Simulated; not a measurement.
# TiAl2O5 (Cmcm): the host for defect calculations, part 2 of 3

Aim: the runs on the perfect crystal TiAl2O5 (Cmcm) that a defect calculation needs first.

Plane-wave PAW DFT, PBEsol; single point of the host's primitive cell on a dense mesh (the session's first sound run).

So far: Set-up; Primitive cell on a dense mesh; Self-consistent run.

### Step 4. Defect free supercell relaxed from its symmetric sites

This cell, the one that will hold the defects, is built from the relaxed host. Its coarser k-points can move the atoms a little, so it is relaxed from the symmetric sites, as the reference for the test of stability.

This step: plane-wave PAW DFT, PBEsol; relaxation of the defect-free supercell from its symmetric sites.

File pristine.symmetric/input.yaml:

```yaml
crystal:
  lattice:
    - [7.207688843, 0.0, 0.0]
    - [0.0, 9.3604646669, 0.0]
    - [0.0, 0.0, 9.6414942194]
  atoms:
    - { symbol: Ti, position: [0.0, 0.6848854518, 0.25] }
    - { symbol: Ti, position: [0.25, 0.1848854518, 0.25] }
    - { symbol: Ti, position: [0.0, 0.3151145482, 0.75] }
    - { symbol: Ti, position: [0.25, 0.8151145482, 0.75] }
    - { symbol: Al, position: [0.0, 0.640762503, 0.9438502109] }
    - { symbol: Al, position: [0.25, 0.140762503, 0.9438502109] }
    - { symbol: Al, position: [0.0, 0.359237497, 0.0561497891] }
    - { symbol: Al, position: [0.25, 0.859237497, 0.0561497891] }
    - { symbol: Al, position: [0.0, 0.640762503, 0.5561497891] }
    - { symbol: Al, position: [0.25, 0.140762503, 0.5561497891] }
    - { symbol: Al, position: [0.0, 0.359237497, 0.4438502109] }
    - { symbol: Al, position: [0.25, 0.859237497, 0.4438502109] }
    - { symbol: O, position: [0.0, 0.8123505866, 0.0667433396] }
    - { symbol: O, position: [0.25, 0.3123505866, 0.0667433396] }
    - { symbol: O, position: [0.0, 0.1876494134, 0.9332566604] }
    - { symbol: O, position: [0.25, 0.6876494134, 0.9332566604] }
    - { symbol: O, position: [0.0, 0.1876494134, 0.5667433396] }
    - { symbol: O, position: [0.25, 0.6876494134, 0.5667433396] }
    - { symbol: O, position: [0.0, 0.8123505866, 0.4332566604] }
    - { symbol: O, position: [0.25, 0.3123505866, 0.4332566604] }
    - { symbol: O, position: [0.0, 0.5446786966, 0.1176034058] }
    - { symbol: O, position: [0.25, 0.0446786966, 0.1176034058] }
    - { symbol: O, position: [0.0, 0.4553213034, 0.8823965942] }
    - { symbol: O, position: [0.25, 0.9553213034, 0.8823965942] }
    - { symbol: O, position: [0.0, 0.2642155971, 0.25] }
    - { symbol: O, position: [0.25, 0.7642155971, 0.25] }
    - { symbol: O, position: [0.0, 0.7357844029, 0.75] }
    - { symbol: O, position: [0.25, 0.2357844029, 0.75] }
    - { symbol: O, position: [0.0, 0.5446786966, 0.3823965942] }
    - { symbol: O, position: [0.25, 0.0446786966, 0.3823965942] }
    - { symbol: O, position: [0.0, 0.4553213034, 0.6176034058] }
    - { symbol: O, position: [0.25, 0.9553213034, 0.6176034058] }
    - { symbol: Ti, position: [0.5, 0.6848854518, 0.25] }
    - { symbol: Ti, position: [0.75, 0.1848854518, 0.25] }
    - { symbol: Ti, position: [0.5, 0.3151145482, 0.75] }
    - { symbol: Ti, position: [0.75, 0.8151145482, 0.75] }
    - { symbol: Al, position: [0.5, 0.640762503, 0.9438502109] }
    - { symbol: Al, position: [0.75, 0.140762503, 0.9438502109] }
    - { symbol: Al, position: [0.5, 0.359237497, 0.0561497891] }
    - { symbol: Al, position: [0.75, 0.859237497, 0.0561497891] }
    - { symbol: Al, position: [0.5, 0.640762503, 0.5561497891] }
    - { symbol: Al, position: [0.75, 0.140762503, 0.5561497891] }
    - { symbol: Al, position: [0.5, 0.359237497, 0.4438502109] }
    - { symbol: Al, position: [0.75, 0.859237497, 0.4438502109] }
    - { symbol: O, position: [0.5, 0.8123505866, 0.0667433396] }
    - { symbol: O, position: [0.75, 0.3123505866, 0.0667433396] }
    - { symbol: O, position: [0.5, 0.1876494134, 0.9332566604] }
    - { symbol: O, position: [0.75, 0.6876494134, 0.9332566604] }
    - { symbol: O, position: [0.5, 0.1876494134, 0.5667433396] }
    - { symbol: O, position: [0.75, 0.6876494134, 0.5667433396] }
    - { symbol: O, position: [0.5, 0.8123505866, 0.4332566604] }
    - { symbol: O, position: [0.75, 0.3123505866, 0.4332566604] }
    - { symbol: O, position: [0.5, 0.5446786966, 0.1176034058] }
    - { symbol: O, position: [0.75, 0.0446786966, 0.1176034058] }
    - { symbol: O, position: [0.5, 0.4553213034, 0.8823965942] }
    - { symbol: O, position: [0.75, 0.9553213034, 0.8823965942] }
    - { symbol: O, position: [0.5, 0.2642155971, 0.25] }
    - { symbol: O, position: [0.75, 0.7642155971, 0.25] }
    - { symbol: O, position: [0.5, 0.7357844029, 0.75] }
    - { symbol: O, position: [0.75, 0.2357844029, 0.75] }
    - { symbol: O, position: [0.5, 0.5446786966, 0.3823965942] }
    - { symbol: O, position: [0.75, 0.0446786966, 0.3823965942] }
    - { symbol: O, position: [0.5, 0.4553213034, 0.6176034058] }
    - { symbol: O, position: [0.75, 0.9553213034, 0.6176034058] }
basis:
  ecutwfc: 420
  xc_grid: 2
hamiltonian:
  xc: pbesol
kpoints:
  mp_grid: { grid: [1, 1, 1] }
scf:
  occupations: { method: fermi_dirac, width: 0.01 }
  max_iter: 80
output:
  forces: true
relax:
  f_tol: 0.01
  max_steps: 60
  escape_saddle: false
checkpoint:
  write: "../pristine.symmetric.run"
  compress: false
  write_wavefunctions: false
  write_every: 100000
```

Run with:

```bash
dft run input.yaml --threads 4 --pin off --max-ram 7536MiB --backend cpu --events-out ev --progress --plain --runs-dir out
```

Numbers of over 12 decimals in the logs are rounded to 6 here.

Log:

```text
[... repeated set-up lines and file paths are left out, and long positions are rounded to six places ...]
[...]
Crystal: 64 atoms, lattice volume = 650.486 Å³
Basis set: ecut = 420 eV, 12695 PW (Γ), exchange–correlation on 100×128×144 points (8 copies of the dense FFT grid, shifted against one another)
Bands: 256, of which v1, the nominal top of the filled ones, is band 192 counted from 1 (191 counted from 0)
Symmetry: 32 space group operations
[...]
k-points: 1
[...]
SCF iter   1: F=—  HF=-50713.493182 eV  |F-HF|=—  |Δ(HF+E_count)|=         —  Δρ=1.68e-2  dr2=1.49e0  ethr=1.77e-3  ⟨swp⟩=6.0  Hψ=1059  notcnv=0  defer=7
[...]
SCF iter   8: F=-50713.146238 eV  HF=-50713.146238 eV  |F-HF|=4.75e-8  |Δ(HF+E_count)|=   1.16e-6  Δρ=5.98e-6  dr2=2.60e-7  ethr=6.51e-10  ⟨swp⟩=4.0  Hψ=742  notcnv=0
SCF 1 converged in 8 iterations: F = -50713.146238 eV  dr2 = 2.60e-7
[...]
relax step   1: F+E_penalty+E_count = -50713.14623775 eV  Δ(F+E_penalty+E_count) = +0.000e0 eV  max|allowed force component| = 3.271e-1 eV/Å  Δτ_max = 0.0000 Å  (8 SCF iters, dr2 threshold 2.50e-6 eV, accepted)
[... the SCF cycles and remarks between the steps are left out from here to the last step ...]
relax step   2: F+E_penalty+E_count = -50713.17873317 eV  Δ(F+E_penalty+E_count) = -3.250e-2 eV  max|allowed force component| = 1.823e-1 eV/Å  Δτ_max = 0.0133 Å  (5 SCF iters, dr2 threshold 6.69e-6 eV, accepted)
relax step   3: F+E_penalty+E_count = -50713.20137118 eV  Δ(F+E_penalty+E_count) = -2.264e-2 eV  max|allowed force component| = 6.913e-2 eV/Å  Δτ_max = 0.0193 Å  (7 SCF iters, dr2 threshold 2.08e-6 eV, accepted)
relax step   4: F+E_penalty+E_count = -50713.18559867 eV  Δ(F+E_penalty+E_count) = +1.577e-2 eV  max|allowed force component| = 1.402e-1 eV/Å  Δτ_max = 0.0186 Å  (7 SCF iters, dr2 threshold 6.87e-7 eV, rejected (line search))
relax step   5: F+E_penalty+E_count = -50713.20668409 eV  Δ(F+E_penalty+E_count) = -5.313e-3 eV  max|allowed force component| = 3.658e-2 eV/Å  Δτ_max = 0.0085 Å  (8 SCF iters, accepted)
relax step   6: F+E_penalty+E_count = -50713.20721522 eV  Δ(F+E_penalty+E_count) = -5.311e-4 eV  max|allowed force component| = 1.812e-2 eV/Å  Δτ_max = 0.0025 Å  (6 SCF iters, dr2 threshold 1.92e-7 eV, accepted)
relax step   7: F+E_penalty+E_count = -50713.20738089 eV  Δ(F+E_penalty+E_count) = -1.657e-4 eV  max|allowed force component| = 1.579e-2 eV/Å  Δτ_max = 0.0012 Å  (6 SCF iters, accepted)
SCF iter   1: F=—  HF=-50713.208133 eV  |F-HF|=—  |Δ(HF+E_count)|=         —  Δρ=1.18e-4  dr2=8.45e-5  ethr=2.23e-7  ⟨swp⟩=2.0  Hψ=459  notcnv=0  defer=57
[...]
SCF iter   5: F=-50713.207464 eV  HF=-50713.207464 eV  |F-HF|=2.89e-8  |Δ(HF+E_count)|=   3.04e-8  Δρ=3.26e-6  dr2=6.58e-8  ethr=2.60e-11  ⟨swp⟩=4.0  Hψ=760  notcnv=0
SCF 8 converged in 5 iterations: F = -50713.207464 eV  dr2 = 6.58e-8
relax step   8: F+E_penalty+E_count = -50713.20746387 eV  Δ(F+E_penalty+E_count) = -8.298e-5 eV  max|allowed force component| = 2.995e-3 eV/Å  Δτ_max = 0.0011 Å  (5 SCF iters, accepted)
SCF converged after 5 iterations
Free energy (F): -50713.207464 eV
[...]
Internal energy: -50713.207464 eV  (E = F + TS)
E sigma→0 (E₀):  -50713.207464 eV
Fermi energy:    8.340371 eV
[...]
--- Forces (eV/Å), atoms counted from 1 ---
  atom   1  Ti    -0.00000000    -0.00299513    -0.00000000
  atom   2  Ti    -0.00000000    -0.00299513    -0.00000000
  atom   3  Ti    -0.00000000     0.00299513     0.00000000
  atom   4  Ti    -0.00000000     0.00299513     0.00000000
  atom   5  Al    -0.00000000    -0.00048681     0.00013957
  atom   6  Al    -0.00000000    -0.00048681     0.00013957
  atom   7  Al    -0.00000000     0.00048681    -0.00013957
  atom   8  Al     0.00000000     0.00048681    -0.00013957
  atom   9  Al    -0.00000000    -0.00048681    -0.00013957
  atom  10  Al     0.00000000    -0.00048681    -0.00013957
  atom  11  Al    -0.00000000     0.00048681     0.00013957
  atom  12  Al    -0.00000000     0.00048681     0.00013957
  atom  13  O     -0.00000000    -0.00072297     0.00092686
  atom  14  O     -0.00000000    -0.00072297     0.00092686
  atom  15  O     -0.00000000     0.00072297    -0.00092686
  atom  16  O     -0.00000000     0.00072297    -0.00092686
  atom  17  O     -0.00000000     0.00072297     0.00092686
  atom  18  O      0.00000000     0.00072297     0.00092686
  atom  19  O     -0.00000000    -0.00072297    -0.00092686
  atom  20  O     -0.00000000    -0.00072297    -0.00092686
  atom  21  O      0.00000000     0.00047228    -0.00047309
  atom  22  O     -0.00000000     0.00047228    -0.00047309
  atom  23  O     -0.00000000    -0.00047228     0.00047309
  atom  24  O     -0.00000000    -0.00047228     0.00047309
  atom  25  O      0.00000000    -0.00017199    -0.00000000
  atom  26  O     -0.00000000    -0.00017199     0.00000000
  atom  27  O     -0.00000000     0.00017199     0.00000000
  atom  28  O     -0.00000000     0.00017199     0.00000000
  atom  29  O     -0.00000000     0.00047228     0.00047309
  atom  30  O     -0.00000000     0.00047228     0.00047309
  atom  31  O     -0.00000000    -0.00047228    -0.00047309
  atom  32  O     -0.00000000    -0.00047228    -0.00047309
  atom  33  Ti    -0.00000000    -0.00299513    -0.00000000
  atom  34  Ti    -0.00000000    -0.00299513    -0.00000000
  atom  35  Ti    -0.00000000     0.00299513     0.00000000
  atom  36  Ti    -0.00000000     0.00299513     0.00000000
  atom  37  Al    -0.00000000    -0.00048681     0.00013957
  atom  38  Al    -0.00000000    -0.00048681     0.00013957
  atom  39  Al    -0.00000000     0.00048681    -0.00013957
  atom  40  Al     0.00000000     0.00048681    -0.00013957
[...]
atom  53  O      0.00000000     0.00047228    -0.00047309
  atom  54  O      0.00000000     0.00047228    -0.00047309
  atom  55  O     -0.00000000    -0.00047228     0.00047309
  atom  56  O     -0.00000000    -0.00047228     0.00047309
  atom  57  O     -0.00000000    -0.00017199    -0.00000000
  atom  58  O     -0.00000000    -0.00017199    -0.00000000
  atom  59  O     -0.00000000     0.00017199     0.00000000
  atom  60  O     -0.00000000     0.00017199     0.00000000
  atom  61  O     -0.00000000     0.00047228     0.00047309
  atom  62  O     -0.00000000     0.00047228     0.00047309
  atom  63  O     -0.00000000    -0.00047228    -0.00047309
  atom  64  O      0.00000000    -0.00047228    -0.00047309
  max |Σ_I F_I| component: 1.73e-18 eV/Å
--- Relaxed structure (8 steps of the walk, 7 accepted, 0 SCFs on fresh bases) ---
  F+E_penalty+E_count = -50713.20746387 eV   max|allowed force component| = 2.995e-3 eV/Å
  atoms:
    - { symbol: Ti, position: [0, 0.686049, 0.250000] }
    - { symbol: Ti, position: [0.25, 0.186049, 0.250000] }
    - { symbol: Ti, position: [0, 0.313951, 0.750000] }
    - { symbol: Ti, position: [0.25, 0.813951, 0.750000] }
    - { symbol: Al, position: [0, 0.640184, 0.944645] }
    - { symbol: Al, position: [0.25, 0.140184, 0.944645] }
    - { symbol: Al, position: [0, 0.359816, 0.055355] }
    - { symbol: Al, position: [0.25, 0.859816, 0.055355] }
    - { symbol: Al, position: [0, 0.640184, 0.555355] }
    - { symbol: Al, position: [0.25, 0.140184, 0.555355] }
    - { symbol: Al, position: [0, 0.359816, 0.444645] }
    - { symbol: Al, position: [0.25, 0.859816, 0.444645] }
    - { symbol: O, position: [0, 0.812394, 0.067209] }
    - { symbol: O, position: [0.25, 0.312394, 0.067209] }
    - { symbol: O, position: [0, 0.187606, 0.932791] }
    - { symbol: O, position: [0.25, 0.687606, 0.932791] }
    - { symbol: O, position: [0, 0.187606, 0.567209] }
    - { symbol: O, position: [0.25, 0.687606, 0.567209] }
    - { symbol: O, position: [0, 0.812394, 0.432791] }
    - { symbol: O, position: [0.25, 0.312394, 0.432791] }
    - { symbol: O, position: [0, 0.544622, 0.117719] }
    - { symbol: O, position: [0.25, 0.044622, 0.117719] }
    - { symbol: O, position: [0, 0.455378, 0.882281] }
    - { symbol: O, position: [0.25, 0.955378, 0.882281] }
    - { symbol: O, position: [0, 0.260577, 0.250000] }
    - { symbol: O, position: [0.25, 0.760577, 0.250000] }
    - { symbol: O, position: [0, 0.739423, 0.750000] }
    - { symbol: O, position: [0.25, 0.239423, 0.750000] }
    - { symbol: O, position: [0, 0.544622, 0.382281] }
    - { symbol: O, position: [0.25, 0.044622, 0.382281] }
    - { symbol: O, position: [0, 0.455378, 0.617719] }
    - { symbol: O, position: [0.25, 0.955378, 0.617719] }
    - { symbol: Ti, position: [0.5, 0.686049, 0.250000] }
    - { symbol: Ti, position: [0.750000, 0.186049, 0.250000] }
    - { symbol: Ti, position: [0.5, 0.313951, 0.750000] }
    - { symbol: Ti, position: [0.750000, 0.813951, 0.750000] }
    - { symbol: Al, position: [0.5, 0.640184, 0.944645] }
    - { symbol: Al, position: [0.750000, 0.140184, 0.944645] }
    - { symbol: Al, position: [0.5, 0.359816, 0.055355] }
    - { symbol: Al, position: [0.750000, 0.859816, 0.055355] }
    - { symbol: Al, position: [0.5, 0.640184, 0.555355] }
    - { symbol: Al, position: [0.750000, 0.140184, 0.555355] }
    - { symbol: Al, position: [0.5, 0.359816, 0.444645] }
    - { symbol: Al, position: [0.750000, 0.859816, 0.444645] }
    - { symbol: O, position: [0.5, 0.812394, 0.067209] }
    - { symbol: O, position: [0.750000, 0.312394, 0.067209] }
    - { symbol: O, position: [0.5, 0.187606, 0.932791] }
    - { symbol: O, position: [0.750000, 0.687606, 0.932791] }
    - { symbol: O, position: [0.5, 0.187606, 0.567209] }
    - { symbol: O, position: [0.750000, 0.687606, 0.567209] }
    - { symbol: O, position: [0.5, 0.812394, 0.432791] }
    - { symbol: O, position: [0.750000, 0.312394, 0.432791] }
    - { symbol: O, position: [0.5, 0.544622, 0.117719] }
    - { symbol: O, position: [0.750000, 0.044622, 0.117719] }
    - { symbol: O, position: [0.5, 0.455378, 0.882281] }
    - { symbol: O, position: [0.750000, 0.955378, 0.882281] }
    - { symbol: O, position: [0.5, 0.260577, 0.250000] }
    - { symbol: O, position: [0.750000, 0.760577, 0.250000] }
    - { symbol: O, position: [0.5, 0.739423, 0.750000] }
    - { symbol: O, position: [0.750000, 0.239423, 0.750000] }
    - { symbol: O, position: [0.5, 0.544622, 0.382281] }
    - { symbol: O, position: [0.750000, 0.044622, 0.382281] }
    - { symbol: O, position: [0.5, 0.455378, 0.617719] }
    - { symbol: O, position: [0.750000, 0.955378, 0.617719] }
```

It took 8 s on 4 threads of AMD EPYC 9R45, shared host; peak memory 0.92 GiB; 27 s of CPU time.

Relaxation path:

| step | energy less that of the first step (eV) | largest force component (eV/Å) |
| --- | --- | --- |
| 1 | 0.0000 | 0.3271 |
| 2 | -0.0325 | 0.1823 |
| 3 | -0.0551 | 0.0691 |
| 4 | -0.0394 | 0.1402 |
| 5 | -0.0604 | 0.0366 |
| 6 | -0.0610 | 0.0181 |
| 7 | -0.0611 | 0.0158 |
| 8 | -0.0612 | 0.0030 |

Relaxation step 4 was tried and not accepted.

Forces are held to the 32 operations that the run works with; a distortion that breaks them can't arise in this run.

The atoms that moved most (Å):

| atom | dx | dy | dz | length |
| --- | --- | --- | --- | --- |
| O27 | 0.000 | 0.034 | 0.000 | 0.034 |
| O59 | 0.000 | 0.034 | 0.000 | 0.034 |
| O57 | 0.000 | -0.034 | 0.000 | 0.034 |
| O25 | 0.000 | -0.034 | 0.000 | 0.034 |
| O28 | 0.000 | 0.034 | 0.000 | 0.034 |
| O60 | 0.000 | 0.034 | 0.000 | 0.034 |
| O58 | 0.000 | -0.034 | 0.000 | 0.034 |
| O26 | 0.000 | -0.034 | 0.000 | 0.034 |

The relaxation ends 1.0 meV an atom lower, with a largest force component of 0.0030 eV/Å.

[end of part 2 of 3]

[Logs are printed without paths, hosts, clocks, repeated set-up lines and the standing remarks that a program may print on its own settings, such as how far it seeks lower states.]

[Hosts, paths, dates, database ids (printed as entryN), source tags and the programs' standing remarks are cut or masked in the printed files.]

[Runs of the host that timed out are not shown.]

[For some hosts the program warned that the k-mesh of the response run may be too coarse for force constants and the static dielectric constant; such warnings are not always shown.]
